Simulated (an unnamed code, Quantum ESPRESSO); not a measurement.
## InTe (Fm-3m): electron–phonon coupling with Quantum ESPRESSO

Wanted: phonons, linewidths and couplings of InTe (Fm-3m) from a second program.

Calculated with the unnamed code and Quantum ESPRESSO 7.5; DFT PBEsol, scalar-relativistic, plane waves, PAW, in the first sound run; inputs show where later runs differ.

**1. Starting point**

The structure is cubic, space group Fm-3m (No. 225). Conventional cell: a = 6.160 Å, b = 6.160 Å, c = 6.160 Å, α = 90.00°, β = 90.00°, γ = 90.00°. In has 6 Te at 3.08 Å nearest. Te has 6 In at 3.08 Å nearest. Farther neighbours and most contacts between anions are not listed.

**2. Relaxation**

The structure is brought to rest under this functional.

input.yaml

```yaml
crystal:
  lattice:
    - [0.0, 3.08, 3.08]
    - [3.08, 0.0, 3.08]
    - [3.08, 3.08, 0.0]
  atoms:
    - { symbol: In, position: [0.0, 0.0, 0.0] }
    - { symbol: Te, position: [0.5, 0.5, 0.5] }
kpoints:
  mp_grid: { grid: [8, 8, 8] }
hamiltonian:
  xc: pbesol
scf:
  occupations: { method: gaussian, width: 0.1 }
output:
  forces: true
  stress: true
  eigenvalues: true
relax:
  adjacent_minimum: "off"
  f_tol: 0.005
  max_steps: 80
  cell: { stress_tol: 0.05 }
```

Started as:

```console
$ dft run input.yaml --threads 4 --pin off --max-ram 8192MiB --backend cpu --events-out ev --progress --plain --runs-dir out
```

Numbers of over 12 decimals in the logs are rounded to 6 here.

What it wrote:

```text
[the first part of the log is left out]
  E_xc         = -337.450552
  E_vxc        = -204.702658  (∫ρ·V_xc dr)
  E_paw        = -8667.218462  (= ΣΔE_a)
  E_vpaw       = -680.546114  (= ΣTr[D̂ρ^β])
  E_aug_tail   = -0.000125  (compensation charges beyond the density's cutoff)
  E_ewald      = -2804.544980
  E_core_change = 0.610718  (= ΣΔE_core)
  E_smearing   = -0.007092  (= −TS)
  E_closure    = 0.000000  (closes the sum)
  Σ components = -12427.483940   (vs F -12427.483940, Δ=0.00e0)
--- Forces (eV/Å), atoms counted from 1 ---
  atom   1  In    -0.00000000     0.00000000     0.00000000
  atom   2  Te     0.00000000     0.00000000    -0.00000000
  max |Σ_I F_I| component: 5.72e-30 eV/Å
--- Stress (GPa, compression-positive) ---
       -0.000418      -0.000000       0.000000
       -0.000000      -0.000418       0.000000
        0.000000      -0.000000      -0.000418
  P = ⅓ Tr σ = -0.0004 GPa (-0.004 kbar)
--- Band table (eV; the first three rows and the last of 29) ---
  k-point 0: bands = ["-27.2600", "-27.2600", "-27.2564", "-27.2564", "-27.2564", "-4.9261", "-4.9261", "-4.9026", "-4.9026", "-4.9026", "-2.9216", "7.4209", "8.0879", "8.0879", "8.0879", "14.9842", "14.9842", "14.9842", "15.2439"]
  k-point 1: bands = ["-27.2600", "-27.2600", "-27.2563", "-27.2562", "-27.2562", "-4.9304", "-4.9304", "-4.9027", "-4.8992", "-4.8992", "-2.7929", "6.0436", "8.1079", "8.1079", "9.2790", "13.9359", "14.0850", "14.0850", "15.3130"]
  k-point 2: bands = ["-27.2599", "-27.2599", "-27.2561", "-27.2559", "-27.2559", "-4.9422", "-4.9422", "-4.9032", "-4.8896", "-4.8896", "-2.4378", "4.4608", "8.1763", "8.1763", "10.2514", "12.8305", "12.8647", "12.8647", "15.6591"]
  k-point 28: bands = ["-27.2602", "-27.2594", "-27.2558", "-27.2558", "-27.2547", "-5.0705", "-4.9356", "-4.8926", "-4.8926", "-4.8599", "-1.1480", "4.1976", "5.2635", "5.2635", "10.0325", "12.2520", "14.9635", "14.9635", "17.8013"]
--- Relaxed structure (3 steps of the walk, 3 accepted, 1 SCFs on fresh bases) ---
  F+E_penalty+E_count = -12427.48393963 eV   max|allowed force component| = 3.221e-30 eV/Å   (the final SCF, on the basis selected at the relaxed cell)
  cell:  # Å, volume = 58.6112 Å³
    - [0, 3.083071, 3.083071]
    - [3.083071, 0, 3.083071]
    - [3.083071, 3.083071, 0]
  atoms:
    - { symbol: In, position: [0, 0, 0] }
    - { symbol: Te, position: [0.5, 0.5, 0.5] }
```

Wall time 2.4 s (4 threads of Arm Neoverse V1, shared host); peak memory 0.37 GiB.

Little changed from the start: no atom moved by 0.005 Å and no cell edge by 0.1 %.

Numbers from this step:

- pressure: -4.18e-4 GPa
- volume per atom: 29.31 Å³
- metallic on mesh: yes
- gap on the k-mesh: 0 eV

The largest force is now zero by symmetry and the largest stress component 4.2e-4 GPa.

**3. Second program, ground state**

ph.x needs a tightly converged ground state on the same k mesh; the cell is that of the step before.

This step: DFT PBEsol, scalar-relativistic, plane waves, GBRV ultrasoft pseudopotentials (Quantum ESPRESSO 7.5).

pw.in

```
 &control
    calculation='scf',
    prefix='x',
    outdir='./tmp',
    pseudo_dir='./pseudo',
    tprnfor=.true.,
    tstress=.true.,
 /
 &system
    ibrav=0,
    nat=2,
    ntyp=2,
    ecutwfc=45.0,
    ecutrho=360.0,
    occupations='smearing',
    smearing='fd',
    degauss=0.00734986,
    nbnd=19,
 /
 &electrons
    conv_thr=1.0d-11,
    mixing_beta=0.5,
 /
ATOMIC_SPECIES
 In    114.8180  In.upf
 Te    127.6000  Te.upf
CELL_PARAMETERS angstrom
     0.000000000    3.083070560    3.083070560
     3.083070560    0.000000000    3.083070560
     3.083070560    3.083070560    0.000000000
ATOMIC_POSITIONS crystal
 In     0.000000000   0.000000000   0.000000000
 Te     0.500000000   0.500000000   0.500000000
K_POINTS automatic
 6 6 6 0 0 0
```

Started as:

```console
$ OMP_NUM_THREADS=1 mpirun -n 4 pw.x -nk 4 -in pw.in > pw.x.log
```

What it wrote:

```text
Program PWSCF v.7.5

     This program is part of the open-source Quantum ESPRESSO suite
     for quantum simulation of materials; please cite
         "P. Giannozzi et al., J. Phys.:Condens. Matter 21 395502 (2009);
         "P. Giannozzi et al., J. Phys.:Condens. Matter 29 465901 (2017);
         "P. Giannozzi et al., J. Chem. Phys. 152 154105 (2020);
     in publications or presentations arising from this work. More details at

     Message from routine setup:
     using ibrav=0 with symmetry is DISCOURAGED, use correct ibrav instead

     G-vector sticks info
     --------------------
     sticks:   dense  smooth     PW     G-vecs:    dense   smooth      PW
     Sum        1675     847    253                45671    16265    2733

     Using Slab Decomposition

     bravais-lattice index     =            0
     lattice parameter (alat)  =       8.2394  a.u.
     unit-cell volume          =     395.5278 (a.u.)^3
     number of atoms/cell      =            2
     number of atomic types    =            2
     number of electrons       =        19.00
     number of Kohn-Sham states=           19
     kinetic-energy cutoff     =      45.0000  Ry
     charge density cutoff     =     360.0000  Ry
     scf convergence threshold =      1.0E-11
     mixing beta               =       0.5000
     number of iterations used =            8  plain     mixing
     Exchange-correlation= SLA  PW   PSX  PSC
                           (   1   4  10   8   0   0   0)

     celldm(1)=   8.239433  celldm(2)=   0.000000  celldm(3)=   0.000000
     celldm(4)=   0.000000  celldm(5)=   0.000000  celldm(6)=   0.000000

     crystal axes: (cart. coord. in units of alat)
               a(1) = (   0.000000   0.707107   0.707107 )
               a(2) = (   0.707107   0.000000   0.707107 )
               a(3) = (   0.707107   0.707107   0.000000 )

     reciprocal axes: (cart. coord. in units 2 pi/alat)
               b(1) = ( -0.707107  0.707107  0.707107 )
               b(2) = (  0.707107 -0.707107  0.707107 )
               b(3) = (  0.707107  0.707107 -0.707107 )

     PseudoPot. # 1 for In read from file:
     ./pseudo/In.upf
     Pseudo is Ultrasoft + core correction, Zval = 13.0
     Using radial grid of  889 points,  6 beta functions with:
                l(1) =   0
                l(2) =   0
                l(3) =   1
                l(4) =   1
                l(5) =   2
                l(6) =   2
     Q(r) pseudized with  6 coefficients,  rinner =    1.400   1.400   1.400
                                                       1.400   1.400

     PseudoPot. # 2 for Te read from file:
     ./pseudo/Te.upf
     Pseudo is Ultrasoft + core correction, Zval =  6.0
     Using radial grid of  891 points,  5 beta functions with:
                l(1) =   0
                l(2) =   0
                l(3) =   1
                l(4) =   1
                l(5) =   2
     Q(r) pseudized with  6 coefficients,  rinner =    1.800   1.800   1.800
                                                       1.800   1.800

     atomic species   valence    mass     pseudopotential
     In               13.00   114.81800     In( 1.00)
     Te                6.00   127.60000     Te( 1.00)

     48 Sym. Ops., with inversion, found

   Cartesian axes

     site n.     atom                  positions (alat units)
         1        In     tau(   1) = (   0.0000000   0.0000000   0.0000000  )
         2        Te     tau(   2) = (   0.7071068   0.7071068   0.7071068  )

     number of k points=    16  Fermi-Dirac smearing, width (Ry)=  0.0073
                       cart. coord. in units 2pi/alat
        k(    1) = (   0.0000000   0.0000000   0.0000000), wk =   0.0092593
        k(    2) = (   0.1178511   0.1178511  -0.1178511), wk =   0.0740741
        k(    3) = (   0.2357023   0.2357023  -0.2357023), wk =   0.0740741
        k(    4) = (  -0.3535534  -0.3535534   0.3535534), wk =   0.0370370
        k(    5) = (   0.2357023   0.0000000  -0.0000000), wk =   0.0555556
        k(    6) = (   0.3535534   0.1178511  -0.1178511), wk =   0.2222222
        k(    7) = (  -0.2357023  -0.4714045   0.4714045), wk =   0.2222222
        k(    8) = (  -0.1178511  -0.3535534   0.3535534), wk =   0.2222222
        k(    9) = (   0.0000000  -0.2357023   0.2357023), wk =   0.1111111
        k(   10) = (   0.4714045   0.0000000  -0.0000000), wk =   0.0555556
        k(   11) = (  -0.1178511  -0.5892557   0.5892557), wk =   0.2222222
        k(   12) = (  -0.0000000  -0.4714045   0.4714045), wk =   0.1111111
        k(   13) = (  -0.7071068   0.0000000   0.0000000), wk =   0.0277778
        k(   14) = (  -0.2357023  -0.4714045   0.7071068), wk =   0.2222222
        k(   15) = (  -0.1178511  -0.3535534   0.5892557), wk =   0.2222222
        k(   16) = (  -0.7071068   0.2357023   0.0000000), wk =   0.1111111

     Dense  grid:    45671 G-vectors     FFT dimensions: (  50,  50,  50)

     Smooth grid:    16265 G-vectors     FFT dimensions: (  36,  36,  36)

     Initial potential from superposition of free atoms

     starting charge      17.4998, renormalised to      19.0000
     Starting wfcs are   13 randomized atomic wfcs +    6 random wfcs

     Self-consistent Calculation

     iteration #  1     ecut=    45.00 Ry     beta= 0.50
     Davidson diagonalization with overlap
     ethr =  1.00E-02,  avg # of iterations =  7.2

     total energy              =    -158.96477771 Ry
     estimated scf accuracy    <       2.00803395 Ry

     iteration #  2     ecut=    45.00 Ry     beta= 0.50
     Davidson diagonalization with overlap
     ethr =  1.00E-02,  avg # of iterations =  2.0

     total energy              =    -159.62946437 Ry
     estimated scf accuracy    <       0.17769618 Ry

     iteration #  3     ecut=    45.00 Ry     beta= 0.50
     Davidson diagonalization with overlap
     ethr =  9.35E-04,  avg # of iterations =  2.2

     total energy              =    -159.66241288 Ry
     estimated scf accuracy    <       0.00348334 Ry

     iteration #  4     ecut=    45.00 Ry     beta= 0.50
     Davidson diagonalization with overlap
     ethr =  1.83E-05,  avg # of iterations =  8.5

     total energy              =    -159.66297735 Ry
     estimated scf accuracy    <       0.00036056 Ry

     iteration #  5     ecut=    45.00 Ry     beta= 0.50
     Davidson diagonalization with overlap
     ethr =  1.90E-06,  avg # of iterations =  5.0

     total energy              =    -159.66301178 Ry
     estimated scf accuracy    <       0.00001188 Ry

     iteration #  6     ecut=    45.00 Ry     beta= 0.50
     Davidson diagonalization with overlap
     ethr =  6.25E-08,  avg # of iterations =  4.2

     total energy              =    -159.66301649 Ry
     estimated scf accuracy    <       0.00000190 Ry

     iteration #  7     ecut=    45.00 Ry     beta= 0.50
     Davidson diagonalization with overlap
     ethr =  1.00E-08,  avg # of iterations =  2.0

     total energy              =    -159.66301690 Ry
     estimated scf accuracy    <       0.00000002 Ry

     iteration #  8     ecut=    45.00 Ry     beta= 0.50
     Davidson diagonalization with overlap
     ethr =  1.00E-10,  avg # of iterations =  3.9

     total energy              =    -159.66301692 Ry
     estimated scf accuracy    <          5.7E-09 Ry

     iteration #  9     ecut=    45.00 Ry     beta= 0.50
     Davidson diagonalization with overlap
     ethr =  3.01E-11,  avg # of iterations =  2.0

     total energy              =    -159.66301692 Ry
     estimated scf accuracy    <          2.7E-11 Ry

     iteration # 10     ecut=    45.00 Ry     beta= 0.50
     Davidson diagonalization with overlap
     ethr =  1.42E-13,  avg # of iterations =  4.2

     total energy              =    -159.66301692 Ry
     estimated scf accuracy    <          1.8E-11 Ry

     iteration # 11     ecut=    45.00 Ry     beta= 0.50
     Davidson diagonalization with overlap
     ethr =  1.00E-13,  avg # of iterations =  2.0

     End of self-consistent calculation

          k = 0.0000 0.0000 0.0000 (  1989 PWs)   bands (ev):

    -6.5025  -6.5025  -6.4760  -6.4760  -6.4760  -4.5119   5.8333   6.5013
     6.5013   6.5013  13.5682  13.5682  13.5682  13.6060  13.6060  13.6060
    15.4558  16.1664  16.1664

          k = 0.1179 0.1179-0.1179 (  2022 PWs)   bands (ev):

    -6.5091  -6.5091  -6.4763  -6.4700  -6.4700  -4.2867   3.9143   6.5378
     6.5378   8.0790  11.9880  12.1093  12.1093  13.8707  14.2851  14.2851
    17.4811  18.1287  18.1287

          k = 0.2357 0.2357-0.2357 (  2006 PWs)   bands (ev):

    -6.5238  -6.5238  -6.4769  -6.4550  -6.4550  -3.7244   1.9908   6.6627
     6.6627   8.9707  10.6012  10.6012  10.7387  14.9632  15.9080  15.9080
    20.5212  21.3629  21.3631

          k =-0.3536-0.3536 0.3536 (  2036 PWs)   bands (ev):

    -6.5318  -6.5318  -6.4775  -6.4475  -6.4475  -3.3438   1.1284   6.7627
     6.7627   9.1461  10.0010  10.0010  10.2730  16.8852  17.8118  17.8118
    18.4820  19.3244  19.3244

          k = 0.2357 0.0000-0.0000 (  2009 PWs)   bands (ev):

    -6.5316  -6.4980  -6.4810  -6.4661  -6.4661  -4.1976   4.0401   6.0088
     6.0088   8.5625  10.7413  12.3078  13.2845  13.2845  15.5942  15.5942
    16.5192  17.6025  17.6128

          k = 0.3536 0.1179-0.1179 (  2008 PWs)   bands (ev):

    -6.5636  -6.5040  -6.4808  -6.4575  -6.4524  -3.7135   2.6633   5.8016
     5.8973   7.8988  11.0600  12.1920  12.4738  13.3857  16.6014  16.8807
    18.9149  19.3604  20.6218

          k =-0.2357-0.4714 0.4714 (  2018 PWs)   bands (ev):

    -6.5731  -6.5190  -6.4744  -6.4541  -6.4445  -3.2056   1.5043   5.3955
     6.0563   7.9164  10.8075  11.2352  12.7812  14.5425  17.7950  18.0047
    18.8033  19.6799  22.5738

          k =-0.1179-0.3536 0.3536 (  2020 PWs)   bands (ev):

    -6.5533  -6.5265  -6.4715  -6.4553  -6.4517  -3.3518   1.7308   5.0270
     6.6334   8.7362  10.3636  10.4943  12.9125  15.4020  15.7338  17.5875
    19.2659  19.9421  22.5970

          k = 0.0000-0.2357 0.2357 (  2003 PWs)   bands (ev):

[...]
17.4013  19.6629  20.7645

          k = 0.4714 0.0000-0.0000 (  2016 PWs)   bands (ev):

[...]
18.7926  18.8876  21.3147

          k =-0.1179-0.5893 0.5893 (  2028 PWs)   bands (ev):

[...]
19.6928  20.1280  21.6828

          k =-0.0000-0.4714 0.4714 (  2015 PWs)   bands (ev):

[...]
19.7097  22.5578  22.7584

          k =-0.7071 0.0000 0.0000 (  2044 PWs)   bands (ev):

    -6.6958  -6.4955  -6.4841  -6.4330  -6.4330  -2.7223   2.8562   4.0534
     4.8562   4.8562  10.7791  15.0917  15.0917  16.1275  18.6734  20.1843
    20.1843  20.7201  20.8302

          k =-0.2357-0.4714 0.7071 (  2012 PWs)   bands (ev):

    -6.6029  -6.5081  -6.4780  -6.4523  -6.4448  -3.2106   2.2259   4.5595
     5.3543   7.8323  11.0031  12.3271  13.0903  14.8571  17.6947  17.7965
    18.6490  19.7984  22.6765

          k =-0.1179-0.3536 0.5893 (  2012 PWs)   bands (ev):

    -6.6173  -6.5137  -6.4668  -6.4621  -6.4385  -2.9033   1.9424   4.2122
     4.7090   8.4070  10.3271  13.1872  13.6208  15.4798  15.5662  19.1220
    19.4129  21.2540  22.1858

          k =-0.7071 0.2357 0.0000 (  2018 PWs)   bands (ev):

    -6.6590  -6.5009  -6.4808  -6.4496  -6.4327  -2.7346   2.8040   3.2403
     4.1966   7.3495  11.9453  12.0802  14.6912  15.6548  17.3350  19.8605
    20.2536  20.9256  21.4510

     the Fermi energy is     7.9540 ev

!    total energy              =    -159.66301692 Ry
     estimated scf accuracy    <          9.8E-12 Ry
     smearing contrib. (-TS)   =      -0.00347286 Ry
     internal energy E=F+TS    =    -159.65954406 Ry

     The total energy is F=E-TS. E is the sum of the following terms:
     one-electron contribution =     -51.55171935 Ry
     hartree contribution      =      38.89678731 Ry
     xc contribution           =     -51.75360198 Ry
     ewald contribution        =     -95.25101004 Ry

     convergence has been achieved in  11 iterations

     Forces acting on atoms (cartesian axes, Ry/au):

     atom    1 type  1   force =    -0.00000000   -0.00000000    0.00000000
     atom    2 type  2   force =    -0.00000000   -0.00000000    0.00000000

     Total force =     0.000000     Total SCF correction =     0.000000

     Computing stress (Cartesian axis) and pressure

          total   stress  (Ry/bohr**3)                   (kbar)     P=       -6.64
  -0.00004515  -0.00000000  -0.00000000           -6.64       -0.00       -0.00
  -0.00000000  -0.00004515  -0.00000000           -0.00       -6.64       -0.00
  -0.00000000  -0.00000000  -0.00004515           -0.00       -0.00       -6.64

     Writing all to output data dir ./tmp/x.save/ :
     XML data file, charge density, pseudopotentials, collected wavefunctions

   JOB DONE.
```

Numbers from this step:

- pressure: -0.6640 GPa

With these potentials, mesh and smearing the cell is at -0.66 GPa.

[end of part 1 of 7]

[Logs are printed without paths, hosts, clocks, repeated set-up lines and the standing remarks that a program may print on its own settings, such as how far it seeks lower states.]

[Hosts, paths, dates, database ids (printed as entryN), source tags and the programs' standing remarks are cut or masked in the printed files.]
